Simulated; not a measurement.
# Charge state −2 of Ir_Mo in Na2MoO4 (Fd-3m), part 2 of 2

Aim: the structure, spin and electronic states of Ir_Mo in Na2MoO4 (Fd-3m) with charge −2. The model is a cell of 56 host atoms with 1 Mo taken out and 1 Ir put in.

Plane-wave PAW DFT, PBEsol; relaxation and single points of a defect supercell at fixed charge in a uniform background.

So far: The structure; Geometry, PBEsol.

### Step 2. Geometry, PBEsol (continued)

Level of this step: plane-wave PAW DFT, PBEsol; relaxation of all atoms of a defect supercell at fixed charge in a uniform background.

The steps of the relaxation:

```
step  energy less that of the first step (eV)  largest force component (eV/Å)
   1                                   0.0000                          3.3160
   2                                  -1.3417                          0.7464
   3                                  -1.5306                          0.2644
   4                                  -1.5353                          0.1608
   5                                  -1.5470                          0.0640
   6                                  -1.5553                          0.1509
   7                                  -1.5885                          0.3939
   8                                  -1.6223                          0.4027
   9                                  -1.6358                          0.3727
  10                                  -1.6615                          0.1608
  11                                  -1.6655                          0.1229
  12                                  -1.6668                          0.0833
  13                                  -1.6689                          0.0308
  14                                  -1.6692                          0.0185
```

The atoms that moved most (Å, from the sites as typed, ahead of the random displacement, the mean shift of all atoms taken out):

```
atom      dx      dy      dz  length
 O49  -0.265   0.040   0.041   0.271
 O30  -0.265  -0.030  -0.031   0.268
 O39   0.260   0.031  -0.037   0.265
 O36   0.260  -0.035   0.031   0.264
 Na9   0.015   0.054   0.127   0.139
Na13   0.015   0.127   0.054   0.138
 Na7  -0.016   0.049  -0.124   0.134
 Na8  -0.016  -0.123   0.050   0.133
```

The largest force component ends at 0.0185 eV/Å, within the tolerance of 0.02 eV/Å. The energy fell by 1.67 eV, counted from the randomly displaced start.

Neighbours of Ir20 at the end:

```
atom  distance (Å)
 O30         1.899
 O39         1.902
 O36         1.902
 O49         1.904
 Na7         3.631
 Na8         3.632
Na14         3.632
Na10         3.632
 Na9         3.639
Na13         3.640
 Na4         3.644
 Na3         3.644
```

### Step 3. Levels and charges at this geometry

Defect states can disperse in a cell of this size, so the energy is taken again at a 2×2×2 shifted mesh, on the relaxed structure. This run also reports how far each state near the gap is spread, and the spin density at the nuclei.

The sampling is now a 2×2×2 shifted mesh.

Contents of qm2_M1.point/input.yaml:

```yaml
crystal:
  checkpoint: "../qm2_M1.relax.run"
  host: checkpoint
total_charge: -2
basis:
  ecutwfc: 420
  xc_grid: 2
hamiltonian:
  xc: pbesol
kpoints:
  mp_grid: { grid: [2, 2, 2], shift: [0.5, 0.5, 0.5] }
magnetization:
  spin_polarized: true
  initial_magnetization: 1
  spin_locking: { lock_magnetization: hard }
scf:
  occupations: { method: fermi_dirac, width: 0.01 }
  max_iter: 80
output:
  forces: true
  eigenvalues: true
  charged_corrections:
    epsilon: 2.94
    static_epsilon: 6.43
    defect_position: [0.5, 0.5, 0.5]
  eigenstates: { localisation: true }
  populations: true
  efg: {}
checkpoint:
  read: "../qm2_M1.relax.run"
  write: "../qm2_M1.point.run"
  compress: false
  write_wavefunctions: false
  write_every: 100000
```

Run with:

```sh
dft run input.yaml --threads 4 --pin off --max-ram 7536MiB --backend cpu --events-out ev --progress --plain --runs-dir out
```

Numbers of over 12 decimals in the logs are rounded to 6 here.

The log of the run:

```text
[...]
crystal.checkpoint: the structure is that of <dir>, a `relax` run, at its step 14: its result, under pbesol at a charge of -2 e; 56 atoms read, 0 with a starting moment; crystal.structure_sha256 for this input is
Mo, Ir: output.efg is read without spin–orbit coupling, which moves field gradients at and beside such atoms by some per cent and up to a factor of two; PAW files take it under magnetization.noncollinear and magnetization.spin_orbit
[...]
Crystal: 56 atoms, lattice volume = 750.032 Å³
Basis set: ecut = 420 eV, 14771 PW (Γ), exchange–correlation on 128×128×128 points (8 copies of the dense FFT grid, shifted against one another)
Bands: 283, of which v1, the nominal top of the filled ones, is band 227 counted from 1 (226 counted from 0)
Symmetry: 1 space group operations
[...]
k-points: 4 of 8 (time reversal used)
[...]
Stability of the state it starts from, as read at its close in the collinear treatment: not read negative (Ritz values of 1 − χ₀K, real part plus size of imaginary part, from 0.98 to 1.1, by its mixing steps under no symmetry); [...]
Starting moments: Σ|m| = 1 μB on 56 of 56 sites; this step starts from the density that it was given
[...]
iter 1 solved again at ethr=3.00e-7 eV; its pass at ethr=3.10e-3 eV (dr2=1.36e-3 eV) is discarded
[...]
SCF iter  11: F=-87653.401322 eV  HF=-87653.401322 eV  |F-HF|=3.64e-10  |Δ(HF+E_count)|=  3.35e-10  Δρ=2.09e-7 (↑2.09e-7 ↓1.79e-7)  dr2=8.19e-10  dr2_m=8.59e-11  M=1.000 μB ∫|m|=1.061 μB  ethr=1.00e-12  ⟨swp⟩=2.0  Hψ=4108  notcnv=0
SCF 1 converged in 11 iterations: F = -87653.401322 eV  dr2 = 8.19e-10
[...]
SCF converged after 11 iterations
[...]
Magnetization: 1.0000 μB (227.0000 up, 226.0000 down)
Absolute magnetization: 1.0648 μB (∫|ρ↑−ρ↓|, with the PAW one-centre terms)
[...]
Per-site moments (μB) at R_I (Å): [(0.000241777, 0.975590), (0.00256954, 0.889018), (-0.000178316, 0.949546), [... 53 left out ...]
Free energy (F): -87653.401322 eV
[...]
Internal energy: -87653.401254 eV  (E = F + TS)
E sigma→0 (E₀):  -87653.401288 eV
Entropy (-TS):   -0.000068 eV (-0.001 meV/atom)
Fermi energy:    8.427402 (↑ 8.429153, ↓ 8.345045) eV
[...]
--- Forces (eV/Å), atoms counted from 1 ---
  atom   1  Na    -0.00080374     0.00288229     0.00196457
  atom   2  Na    -0.00533509    -0.00080464    -0.00048033
  atom   3  Na     0.00189997     0.00190833    -0.00293808
  [... 3 atoms left out ...]
  atom   7  Na     0.00214631    -0.00006513     0.00204367
  atom   8  Na     0.00313139     0.00118589    -0.00087133
  atom   9  Na     0.00313677    -0.00328739     0.00057386
  [... 3 atoms left out ...]
  atom  13  Na     0.00207158     0.00213594    -0.00371146
  [... 6 atoms left out ...]
  atom  20  Ir     0.01600070    -0.02621493    -0.02702494
  [... 9 atoms left out ...]
  atom  30  O     -0.01541136     0.01037667     0.01142275
  [... 5 atoms left out ...]
  atom  36  O      0.00210162    -0.00340323     0.00798478
  [... 2 atoms left out ...]
  atom  39  O      0.00297654     0.00696304    -0.00217293
  [... 9 atoms left out ...]
  atom  49  O      0.00438149     0.00108097     0.00236291
  [... 7 atoms left out ...]
  max |Σ_I F_I| component: 1.24e-4 eV/Å
--- PAW observables at the nuclei: V_zz in 10²¹ V/m², potentials from the cell's mean, atoms counted from 1 ---
  [... 4 lines on atoms farther from the defect left out ...]
  atom   3  Na V_zz =    +1.049859   η = 0.5999   by run symmetry: allowed
            electrostatic potential = -978.896281 V   contact ρ = 5876.237189 e/Å³   contact ρ_s (e/Å³): all electrons -0.011207, valence -0.011059
  [... 6 lines on atoms farther from the defect left out ...]
  atom   7  Na V_zz =    +1.034176   η = 0.5879   by run symmetry: allowed
[...]
atom   8  Na V_zz =    +1.036628   η = 0.5910   by run symmetry: allowed
[...]
atom   9  Na V_zz =    +1.040081   η = 0.5805   by run symmetry: allowed
[...]
atom  13  Na V_zz =    +1.043112   η = 0.5787   by run symmetry: allowed
[...]
atom  20  Ir V_zz =    -4.328960   η = 0.0910   by run symmetry: allowed
[...]
atom  30  O  V_zz =   +11.374306   η = 0.3379   by run symmetry: allowed
[...]
atom  36  O  V_zz =   +11.459612   η = 0.3098   by run symmetry: allowed
[...]
atom  39  O  V_zz =   +11.460613   η = 0.3094   by run symmetry: allowed
[...]
atom  49  O  V_zz =   +11.578914   η = 0.2979   by run symmetry: allowed
[...]
--- Charged-cell corrections in eV (Makov–Payne, q = -2.000 e, ε = 2.940 of the electrons, 6.430 with the ions) ---
[...]
E_corr1          = +3.059000  (monopole, q²α_M/2εL)
  F Makov-Payne    = n/a  (the rows are of the electrons' constant alone; dft place-levels tells what screens the charge)
[...]
--- Band table (eV; the first three rows and the last of 8) ---
[...]
[... further k-points left out ...]
--- Löwdin populations: 56 sites ---
  site symbol       q [e]    m [muB]
     0     Na      8.2653     0.0009
     1     Na      8.2749     0.0039
     2     Na      8.2713    -0.0005
  [... 3 atoms left out ...]
     6     Na      8.2714    -0.0005
     7     Na      8.2714    -0.0005
     8     Na      8.2715    -0.0005
  [... 3 atoms left out ...]
    12     Na      8.2715    -0.0005
  [... 6 atoms left out ...]
    19     Ir     15.6218     0.4897
  [... 9 atoms left out ...]
    29      O      6.9330     0.0800
  [... 5 atoms left out ...]
    35      O      6.9339     0.0821
  [... 2 atoms left out ...]
    38      O      6.9339     0.0821
  [... 9 atoms left out ...]
    48      O      6.9349     0.0814
  [... 7 atoms left out ...]
  spilling = 0.004962 (of n_electrons = 453.000000)
```

Elapsed: 2.6 min, on 4 threads of Arm Neoverse V1, shared host; peak memory 4.4 GiB; 9.9 min of CPU time.

In the SCF lines HF is the Harris–Foulkes energy and dr2 the Hartree energy of the density residual, in eV; the loop may stop once dr2 is under the threshold and the program's other checks hold. Hψ counts applications of the Hamiltonian.

Under PBEsol at a 2×2×2 shifted mesh the largest force component on this structure is 0.05 eV/Å.

From eigenstates.tsv, first k-point; energies on the run's zero. The participation number counts the atoms that a state is spread over, of 56; bands count from 0.

```
spin  band  energy (eV)  occupation  participation  largest share on  share
down   220        4.796        1.00            6.0               O30   0.28
down   221        5.353        1.00            4.9               O49   0.24
down   222        5.564        1.00            3.0               O36   0.41
down   223        5.570        1.00            2.9               O49   0.42
down   224        8.126        1.00            3.5              Ir20   0.49
down   225        8.173        1.00            4.0              Ir20   0.45
down   226        8.523        0.00           12.8              Mo19   0.22
down   227        8.526        0.00           12.6              Mo18   0.18
down   228        8.547        0.00           16.7              Mo19   0.12
down   229        8.631        0.00           13.7              Mo23   0.20
down   230        8.633        0.00           11.9              Mo19   0.21
  up   221        5.299        1.00            4.9               O49   0.23
  up   222        5.438        1.00            3.1               O36   0.39
  up   223        5.447        1.00            3.1               O49   0.41
  up   224        7.959        1.00            3.9              Ir20   0.46
  up   225        8.001        1.00            3.5              Ir20   0.49
  up   226        8.349        1.00            5.2              Ir20   0.40
  up   227        8.515        0.00           13.7              Mo19   0.19
  up   228        8.516        0.00           12.1              Mo18   0.20
  up   229        8.556        0.00           17.3              Mo19   0.12
  up   230        8.614        0.00           14.5              Mo23   0.18
  up   231        8.620        0.00           11.5              Mo19   0.23
```

Under PBEsol at the first k-point of a 2×2×2 shifted mesh, the highest filled state is spin up, spread over 5 of 56 atoms, and the lowest empty one, 0.17 eV above it, is spin up, spread over 14 of 56 atoms.

Löwdin populations of the atoms near the centre, and their excess over far atoms of the same element, which can also hold differences between inequivalent host sites (the log counts sites from 0):

```
atom  distance from the centre (Å)  electrons  excess
Ir20                          0.01     15.622       -
 O39                          1.90      6.934   0.221
 O36                          1.90      6.934   0.221
 O49                          1.90      6.935   0.222
 O30                          1.91      6.933   0.220
Na13                          3.63      8.271   0.006
 Na7                          3.63      8.271   0.006
 Na9                          3.63      8.271   0.006
```

The largest moments in the atoms' spheres: Ir20 0.30, O39 0.06, O36 0.06, O49 0.06, O30 0.06, Mo17 0.01 μB.

Isotropic hyperfine couplings from the contact spin densities (Fermi contact term with core polarisation, no dipolar part), the largest:

```
atom  isotope  distance from the centre (Å)  contact spin density (e/Å³)  A (MHz)
 Na5     23Na                          3.78                        0.174     30.5
Na11     23Na                          3.77                        0.173     30.3
Na16     23Na                          3.77                        0.173     30.3
 Na2     23Na                          3.78                        0.167     29.3
Ir20    193Ir                          0.01                        -1.33    -17.3
 O49      17O                          1.90                        0.174    -15.6
 O39      17O                          1.90                        0.172    -15.5
 O36      17O                          1.90                        0.172    -15.5
 O30      17O                          1.91                        0.166    -14.9
 Na6     23Na                          5.88                       0.0149      2.6
```

From the caveats of place-levels on the PBEsol run of this state at a 2×2×2 shifted mesh, each cut to its opening words:

- charge −2 (1 μB): it parts from the run that its charge is read beside by 2 carriers, of which the mean alone is read, by its potential at epsilon 2.94, taken for that of held [...]
- charge −2 (1 μB): a band-filling correction moves a carrier to the host's band edge, which changes its energy by -0.611 eV
- charge −2 (1 μB): its alignment with the host at atomic sites is doubtful: the mean over the far sites moves by -0.1424 eV from their farther parts to their nearer, more than [...]
- charge −2 (1 μB): its displacements don't fall off away from the defect: farther atoms stand 0.048 Å off the host's places

### Step 4. What came out

```json
{"charge": "−2", "total moment": "1.00 μB, locked in the input", "energy gained in the first finished relaxation of this state as set up": "1.67 eV, from the randomly displaced start", "largest displacement from the ideal sites": "0.27 Å", "neighbours of Ir20": "O 1.90, O 1.90, O 1.90, O 1.90, Na 3.63, Na 3.63, Na 3.63, Na 3.63, Na 3.64, Na 3.64, Na 3.64, Na 3.64 Å", "move of Ir20 off its site": "0.01 Å", "highest filled state at the first k-point": "spin up, spread over 5 of 56 atoms", "lowest empty state at the first k-point": "0.17 eV above it, spin up, spread over 14 of 56 atoms", "largest moment in an atom's sphere": "0.30 μB on Ir20"}
```

**Reading.** At charge −2 the cell relaxes by 1.67 eV from its start (a figure that depends in part on that start) in its first finished relaxation; after the last one (PBEsol) atoms stand up to 0.27 Å from the ideal sites; at the first k-point the highest filled state is spread over 5 of 56 atoms and the lowest empty one lies 0.17 eV above it. place-levels (PBEsol) holds charge −2 at 1 μB, and puts (−1/−2) at 4.54 eV (with band filling) above the valence top, with a gap of 4.45 eV. The energy fell by 1.669 eV from the randomly displaced start; against the sites as typed, O49 ends farthest off, by 0.27 Å, once the mean shift is taken out. Against a neutral run at the same places, place-levels reads the difference in charge as narrow (1.57 Å where it is widest against the cell, wide from 1.57 Å); the carrier so read can be that of either run. Under PBEsol at a 2×2×2 shifted mesh, the place-levels run that reads this state adds a band-filling term of -0.61 eV, which it does where it finds carriers beyond a band edge of the host. Keep in mind: PBEsol makes the gap too small and tends to spread out bound carriers; spin–orbit coupling, which can matter with heavy atoms, is left out.

[Logs are printed without paths, hosts, clocks, repeated set-up lines and the standing remarks that a program may print on its own settings, such as how far it seeks lower states.]

[Hosts, paths, dates, database ids (printed as entryN), source tags and the programs' standing remarks are cut or masked in the printed files.]

[A defect's name tells the site on which it was built; relaxed atoms can leave that site.]

[For some hosts the program warned that the k-mesh of the response run may be too coarse for force constants and the static dielectric constant; such warnings are not shown here.]
